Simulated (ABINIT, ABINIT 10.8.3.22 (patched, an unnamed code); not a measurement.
# Converging GW for RbH (Fm-3m) in ABINIT

What does each rung of G0W0 on RbH (Fm-3m) cost, and what does it buy?

Main program and level: ABINIT 10.8.3.22 (patched build); LDA and many-body steps on it, plane waves.

The database entry behind the starting cell differs from later determinations by our own check (0.1 to 0.3 % short, probably kX units), so it need not match the best structure at ambient conditions.

## Step 1: The structure

Symmetry: Fm-3m, No. 225, cubic system. The conventional cell has a = 6.037 Å, b = 6.037 Å, c = 6.037 Å, α = 90.00°, β = 90.00°, γ = 90.00°. Nearest to Rb lie 6 H at 3.02 Å. H has 6 Rb at 3.02 Å nearest. Farther neighbours are not listed.

The cell and positions come from the Crystallography Open Database and are kept as given unless a step says otherwise.

## Step 2: Empty states on the mesh, 4×4×4 mesh, 141 bands

This step: ABINIT 10.8.3.22 (patched build); DFT, LDA, plane waves, norm-conserving pseudopotentials.

The sums over transitions need many empty states on a uniform mesh; this step solves for them.

The input, run.abi:

```
acell 3*1.0 Angstrom
rprim 
  -0.000000000000 3.018500000000 3.018500000000
  3.018500000000 -0.000000000000 3.018500000000
  3.018500000000 3.018500000000 0.000000000000
ntypat 2
znucl 37 1
natom 2
typat 1 2
xred 
  0.000000000000 0.000000000000 0.000000000000
  0.500000000000 0.500000000000 0.500000000000
pp_dirpath "pseudos"
pseudos "Rb.upf, H.upf"
ecut 31
ngkpt 4 4 4
nshiftk 1
shiftk 0 0 0
kptopt 1
chksymbreak 0
iscf -2
irdden 1
istwfk *1
nband 141
nbdbuf 12
tolwfr 1e-09
nstep 60
prtvol 0
indata_prefix "in"
outdata_prefix "out"
tmpdata_prefix "tmp"
```

On the command line:

```bash
$ abinit run.abi > log
```

Numbers of over 12 decimals in the logs are rounded to 6 here.

The log of the run:

```text
.Version 10.8.3.22 of ABINIT. v10.8.2 released Aug 2026.

 Symmetries : space group Fm -3 m (#225); Bravais cF (face-center cubic)
[... echo of the input left out ...]
== DATASET  1 ==================================================================
-   mpi_nproc: 1, omp_nthreads: -1 (-1 if OMP is not activated)

--- !DatasetInfo
iteration_state: {dtset: 1, }
dimensions: {natom: 2, nkpt: 8, mband: 141, nsppol: 1, nspinor: 1, nspden: 1, mpw: 3119, }
cutoff_energies: {ecut:  31.0, pawecutdg:  -1.0, }
[...]
3.32764    3.32764    3.34072    3.40098    3.40098    3.40098    3.40188    3.40188
   3.40188    3.40420    3.40420    3.40420    3.40424    3.40424    3.40424    3.40614
   3.40614    3.56729    3.56738    3.60480    3.60480
 prteigrs : prtvol=0 or 1, do not print more k-points.

== END DATASET(S) ==============================================================
================================================================================

 -outvars: echo values of variables after computation  --------
            nband         141
             nkpt           8
          spgroup         225
 [... the other variables as echoed above ...]

 Calculation completed.
```

It took 2.5 min on 1 MPI rank of Intel Xeon Platinum 8259CL at 2.50GHz (Skylake/Cascade Lake), shared host; peak memory 0.12 GiB.

Numbers from this step:

- gap: 2.536 eV
- k of the valence top: 0.5, 0, 0
- k of the conduction bottom: 0.5, 0, 0
- least direct gap: 2.536 eV
- k points computed: 8
- lowest point of the top converged band, above the valence top: 92.3685 eV

On this mesh the gap is 2.536 eV.

The density comes from a self-consistent run that is not shown.

## Step 3: Screening, 4×4×4 mesh, 20 bands, screening to 62.6 eV

The RPA dielectric matrix is built and inverted for each q.

This step: RPA screening on LDA, plane waves, norm-conserving pseudopotentials.

run.abi: that of step 2 with these lines changed.

```diff
@@ -20,10 +20,11 @@
 chksymbreak 0
-iscf -2
-irdden 1
 istwfk *1
-nband 141
-nbdbuf 12
-tolwfr 1e-09
-nstep 60
-prtvol 0
+occopt 1
+irdwfk 1
+optdriver 3
+nband 20
+ecuteps 2.3
+inclvkb 2
+awtr 1
+symchi 1
 indata_prefix "in"
```

On the command line:

```bash
$ abinit run.abi > log
```

The log of the run:

```text
.Version 10.8.3.22 of ABINIT. v10.8.2 released Aug 2026.

 Symmetries : space group Fm -3 m (#225); Bravais cF (face-center cubic)
[... echo of the input left out ...]
== DATASET  1 ==================================================================
-   mpi_nproc: 1, omp_nthreads: -1 (-1 if OMP is not activated)

--- !DatasetInfo
iteration_state: {dtset: 1, }
dimensions: {natom: 2, nkpt: 8, mband: 20, nsppol: 1, nspinor: 1, nspden: 1, mpw: 3119, }
cutoff_energies: {ecut:  31.0, pawecutdg:  -1.0, }
electrons: {nelect:   1.00000000E+01, charge:   0.00000000E+00, occopt:   1.00000000E+00, tsmear:   1.00000000E-02, }

 SCREENING: Calculation of the susceptibility and dielectric matrices

 Based on a program developped by R.W. Godby, V. Olevano, G. Onida, and L. Reining.
 Incorporated in ABINIT by V. Olevano, G.-M. Rignanese, and M. Torrent.
.Using double precision arithmetic ; gwpc =  8

[... cell and pseudopotentials left out ...]
--------------------------------------------------------------------------------

 ==== K-mesh for the wavefunctions ====
 Number of points in the irreducible wedge :     8
[... list of points left out ...]
 Together with 48 symmetry operations and time-reversal symmetry
 yields    64 points in the full Brillouin Zone.

 ==== Q-mesh for the screening function ====
 Number of points in the irreducible wedge :     8
[... list of points left out ...]
 Together with 48 symmetry operations and time-reversal symmetry
 yields    64 points in the full Brillouin Zone.

 setmesh: FFT mesh size selected  =    25x   25x   25
          total number of points  =        15625

 vcoul_init : cutoff-mode = AUXILIARY_FUNCTION
 q-points for optical limit:   1
     1)      0.000010    0.000020    0.000030

- screening: taking advantage of time-reversal symmetry
- Maximum band index for partially occupied states nbvw = 5
- Remaining bands to be divided among processors   nbcw = 15
- Number of bands treated by each node ~15

 Number of electrons calculated from density =   10.0000; Expected =   10.0000
 average of density, n =  0.026940
 r_s =    2.0694
 omega_plasma =   15.8327 [eV]

 calculating chi0 at frequencies [eV] :
  1    0.000000E+00    0.000000E+00
  2    0.000000E+00    1.583272E+01

--------------------------------------------------------------------------------
  q-point number  1        q = ( 0.000000, 0.000000, 0.000000) [r.l.u.]
--------------------------------------------------------------------------------
[... chi0 elements left out ...]
 For q-point:  0.000010 0.000020 0.000030
  dielectric constant =   2.8902
  dielectric constant without local fields =   3.3045

  Average fulfillment of the sum rule on Im[epsilon] for q-point    1 :     42.64  [%]
[... wings left out ...]
  q-point number  2        q = ( 0.250000, 0.000000, 0.000000) [r.l.u.]
--------------------------------------------------------------------------------
[... chi0 elements left out ...]
  Average fulfillment of the sum rule on Im[epsilon] for q-point    2 :     75.09  [%]

 [... 6 further q-points ...]
```

Elapsed: 7 s, on 1 MPI rank; peak memory 0.14 GiB.

This step gave:

| Item | Value |
| --- | --- |
| ε∞ with local fields, on this mesh, along the program's q direction | 2.890 |
| the same without local fields | 3.304 |
| plasma frequency | 15.83 eV |
| plane waves in the screening matrix | 59 |

Local fields lower ε∞ by 13 %.

## Step 4: 20 bands, 62.6 eV

The self-energy is evaluated for the states that the input lists, and the levels follow from it, in one-shot runs by the linearised quasiparticle equation.

This step: G0W0 on LDA, plane waves, norm-conserving pseudopotentials.

run.abi: that of step 3 with these lines changed.

```diff
@@ -23,8 +23,17 @@
 irdwfk 1
-optdriver 3
+optdriver 4
 nband 20
+gwcalctyp 0
+ecutsigx 31
+symsigma 1
+nkptgw 2
+kptgw 
+  0.5000000000 0.0000000000 0.0000000000
+  0.0000000000 0.0000000000 0.0000000000
+bdgw 
+  3 8
+  2 9
 ecuteps 2.3
-inclvkb 2
-awtr 1
-symchi 1
+irdscr 1
+ppmodel 1
 indata_prefix "in"
```

On the command line:

```bash
$ abinit run.abi > log
```

The log of the run:

```text
.Version 10.8.3.22 of ABINIT. v10.8.2 released Aug 2026.

 Symmetries : space group Fm -3 m (#225); Bravais cF (face-center cubic)
[... echo of the input left out ...]
== DATASET  1 ==================================================================
-   mpi_nproc: 1, omp_nthreads: -1 (-1 if OMP is not activated)

--- !DatasetInfo
iteration_state: {dtset: 1, }
dimensions: {natom: 2, nkpt: 8, mband: 20, nsppol: 1, nspinor: 1, nspden: 1, mpw: 3119, }
cutoff_energies: {ecut:  31.0, pawecutdg:  -1.0, }
electrons: {nelect:   1.00000000E+01, charge:   0.00000000E+00, occopt:   1.00000000E+00, tsmear:   1.00000000E-02, }

 SIGMA: Calculation of the GW corrections

 Based on a program developped by R.W. Godby, V. Olevano, G. Onida, and L. Reining.
 Incorporated in ABINIT by V. Olevano, G.-M. Rignanese, and M. Torrent.
.Using double precision arithmetic ; gwpc =  8

[... cell and pseudopotentials left out ...]
--------------------------------------------------------------------------------

 ==== K-mesh for the wavefunctions ====
 Number of points in the irreducible wedge :     8
[... list of points left out ...]
 Together with 48 symmetry operations and time-reversal symmetry
 yields    64 points in the full Brillouin Zone.

 ==== Q-mesh for screening function ====
 Number of points in the irreducible wedge :     8
[... list of points left out ...]
 Together with 48 symmetry operations and time-reversal symmetry
 yields    64 points in the full Brillouin Zone.

 vcoul_init : cutoff-mode = AUXILIARY_FUNCTION
 q-points for optical limit:   1
     1)      0.000010    0.000020    0.000030
 setmesh: FFT mesh size selected  =    45x   45x   45
          total number of points  =        91125

 Number of electrons calculated from density =   10.0000; Expected =   10.0000
 average of density, n =  0.026940
 r_s =    2.0694
 omega_plasma =   15.8327 [eV]

 === KS Band Gaps ===
  >>>> For spin  1
   Minimum direct gap =   2.5356 [eV], located at k-point      :   0.5000  0.0000  0.0000
   Fundamental gap    =   2.5356 [eV], Top of valence bands at :   0.5000  0.0000  0.0000
                                       Bottom of conduction at :   0.5000  0.0000  0.0000
 SIGMA fundamental parameters:
 PLASMON POLE MODEL  1
 number of plane-waves for SigmaX                 3119
 number of plane-waves for SigmaC and W             59
 number of plane-waves for wavefunctions          3119
 number of bands                                    20
 number of independent spin polarizations            1
 number of spinorial components                      1
 number of k-points in IBZ                           8
 number of q-points in IBZ                           8
 number of symmetry operations                      48
 number of k-points in BZ                           64
 number of q-points in BZ                           64
 number of frequencies for dSigma/dE                 9
 frequency step for dSigma/dE [eV]                0.25
 number of omega for Sigma on real axis              0
 max omega for Sigma on real axis  [eV]           0.00
 zcut for avoiding poles [eV]                     0.10

 EPSILON^-1 parameters (SCR file):
 dimension of the eps^-1 matrix on file             59
 dimension of the eps^-1 matrix used                59
 number of plane-waves for wavefunctions          3119
 number of bands                                    20
 number of q-points in IBZ                           8
 number of frequencies                               2
 number of real frequencies                          1
 number of imag frequencies                          1

 matrix elements of self-energy operator (all in [eV])

 Perturbative Calculation

--- !SelfEnergy_ee
iteration_state: {dtset: 1, }
kpoint     : [   0.500,    0.000,    0.000, ]
spin       : 1
KS_gap     :    2.536
QP_gap     :    4.850
Delta_QP_KS:    2.315
data: !SigmaeeData |
     Band     E0 <VxcDFT>   SigX SigC(E0)      Z dSigC/dE  Sig(E)    E-E0       E
        3 -10.629 -15.147 -20.890   3.210   0.786  -0.272 -17.139  -1.992 -12.621
        4 -10.629 -15.147 -20.890   3.210   0.786  -0.272 -17.139  -1.992 -12.621
        5  -0.550 -10.050 -13.445   2.120   0.788  -0.270 -11.054  -1.003  -1.554
        6   1.985  -6.866  -2.799  -2.508   0.841  -0.188  -5.554   1.311   3.297
        7   5.472  -8.410  -3.519  -2.540   0.836  -0.196  -6.445   1.966   7.438
        8   5.472  -8.410  -3.519  -2.540   0.836  -0.196  -6.445   1.966   7.438

--- !SelfEnergy_ee
iteration_state: {dtset: 1, }
kpoint     : [   0.000,    0.000,    0.000, ]
spin       : 1
KS_gap     :    8.543
QP_gap     :   11.246
Delta_QP_KS:    2.703
data: !SigmaeeData |
     Band     E0 <VxcDFT>   SigX SigC(E0)      Z dSigC/dE  Sig(E)    E-E0       E
[...]
7   6.044  -8.470  -3.307  -2.724   0.831  -0.204  -6.444   2.027   8.070
        8   6.044  -8.470  -3.307  -2.724   0.831  -0.204  -6.444   2.027   8.070
        9   6.044  -8.470  -3.307  -2.724   0.831  -0.204  -6.444   2.027   8.070

== END DATASET(S) ==============================================================
================================================================================

 -outvars: echo values of variables after computation  --------
           etotal      0.0000000000E+00
            nband          20
             nkpt           8
          spgroup         225
 [... the other variables as echoed above ...]

 Calculation completed.
```

Run time: 5.4 s. Hardware: 1 MPI rank; peak memory 0.2 GiB.

Numbers from this step:

```yaml
g0w0_gap_on_the_points_computed: 4.851 eV
starting_gap_on_the_mesh: 2.536 eV
k_of_the_valence_top: 0.5, 0, 0
k_of_the_conduction_bottom: 0.5, 0, 0
z_at_the_valence_top: 0.788
z_at_the_conduction_bottom: 0.841
least_direct_g0w0_gap_on_the_computed_points: 4.851 eV
```

The gap on the mesh goes from 2.54 eV to 4.85 eV, a correction of +2.32 eV.

## Step 5: Screening, 4×4×4 mesh, 55 bands, screening to 114.3 eV

This step: RPA screening on LDA, plane waves, norm-conserving pseudopotentials.

run.abi: that of step 4 with these lines changed.

```diff
@@ -23,17 +23,8 @@
 irdwfk 1
-optdriver 4
-nband 20
-gwcalctyp 0
-ecutsigx 31
-symsigma 1
-nkptgw 2
-kptgw 
-  0.5000000000 0.0000000000 0.0000000000
-  0.0000000000 0.0000000000 0.0000000000
-bdgw 
-  3 8
-  2 9
-ecuteps 2.3
-irdscr 1
-ppmodel 1
+optdriver 3
+nband 55
+ecuteps 4.2
+inclvkb 2
+awtr 1
+symchi 1
 indata_prefix "in"
```

On the command line:

```bash
$ abinit run.abi > log
```

The log of the run:

```text
.Version 10.8.3.22 of ABINIT. v10.8.2 released Aug 2026.

 Symmetries : space group Fm -3 m (#225); Bravais cF (face-center cubic)
[... echo of the input left out ...]
== DATASET  1 ==================================================================
-   mpi_nproc: 1, omp_nthreads: -1 (-1 if OMP is not activated)

--- !DatasetInfo
iteration_state: {dtset: 1, }
dimensions: {natom: 2, nkpt: 8, mband: 55, nsppol: 1, nspinor: 1, nspden: 1, mpw: 3119, }
cutoff_energies: {ecut:  31.0, pawecutdg:  -1.0, }
electrons: {nelect:   1.00000000E+01, charge:   0.00000000E+00, occopt:   1.00000000E+00, tsmear:   1.00000000E-02, }

 SCREENING: Calculation of the susceptibility and dielectric matrices

 Based on a program developped by R.W. Godby, V. Olevano, G. Onida, and L. Reining.
 Incorporated in ABINIT by V. Olevano, G.-M. Rignanese, and M. Torrent.
.Using double precision arithmetic ; gwpc =  8

[... cell and pseudopotentials left out ...]
--------------------------------------------------------------------------------

 ==== K-mesh for the wavefunctions ====
 Number of points in the irreducible wedge :     8
[... list of points left out ...]
 Together with 48 symmetry operations and time-reversal symmetry
 yields    64 points in the full Brillouin Zone.

 ==== Q-mesh for the screening function ====
 Number of points in the irreducible wedge :     8
[... list of points left out ...]
 Together with 48 symmetry operations and time-reversal symmetry
 yields    64 points in the full Brillouin Zone.

 setmesh: FFT mesh size selected  =    27x   27x   27
          total number of points  =        19683

 vcoul_init : cutoff-mode = AUXILIARY_FUNCTION
 q-points for optical limit:   1
     1)      0.000010    0.000020    0.000030

- screening: taking advantage of time-reversal symmetry
- Maximum band index for partially occupied states nbvw = 5
- Remaining bands to be divided among processors   nbcw = 50
- Number of bands treated by each node ~50

 Number of electrons calculated from density =   10.0000; Expected =   10.0000
 average of density, n =  0.026940
 r_s =    2.0694
 omega_plasma =   15.8327 [eV]

 calculating chi0 at frequencies [eV] :
  1    0.000000E+00    0.000000E+00
  2    0.000000E+00    1.583272E+01

--------------------------------------------------------------------------------
  q-point number  1        q = ( 0.000000, 0.000000, 0.000000) [r.l.u.]
--------------------------------------------------------------------------------
[... chi0 elements left out ...]
 For q-point:  0.000010 0.000020 0.000030
  dielectric constant =   2.9004
  dielectric constant without local fields =   3.3185

  Average fulfillment of the sum rule on Im[epsilon] for q-point    1 :     75.62  [%]
[... wings left out ...]
  q-point number  2        q = ( 0.250000, 0.000000, 0.000000) [r.l.u.]
--------------------------------------------------------------------------------
[... chi0 elements left out ...]
  Average fulfillment of the sum rule on Im[epsilon] for q-point    2 :     89.61  [%]

 [... 6 further q-points ...]
```

Elapsed: 21 s, on 1 MPI rank; peak memory 0.23 GiB.

This step gave:

```yaml
eps_infinity_with_local_fields_on_this_mesh_along_the_program_s_q_direction: 2.900
the_same_without_local_fields: 3.318
plasma_frequency: 15.83 eV
plane_waves_in_the_screening_matrix: 169
```

(Part 1 of 2 ends here.)

[Paths, hosts, dates, memory and timing lines, banners, echoed tables and standing remarks are left out of the program output.]

[Logs are printed without paths, hosts, clocks, repeated set-up lines and the standing remarks that a program may print on its own settings, such as how far it seeks lower states.]

[Runs of the session that timed out or met a known fault of the program may be left out.]

[Hosts, paths, dates, database ids (printed as entryN), source tags and the programs' standing remarks are cut or masked in the printed files.]

[G0W0 gaps are taken among the corrected bands and points alone; a level outside them can change the order at an edge.]

[Where the unnamed code stands beside ABINIT at settings called matched, ABINIT's density can come from a denser mesh and the files from another edition; pairs whose starting gaps differed by over 0.03 eV were left out, so agreement reads better than it is.]
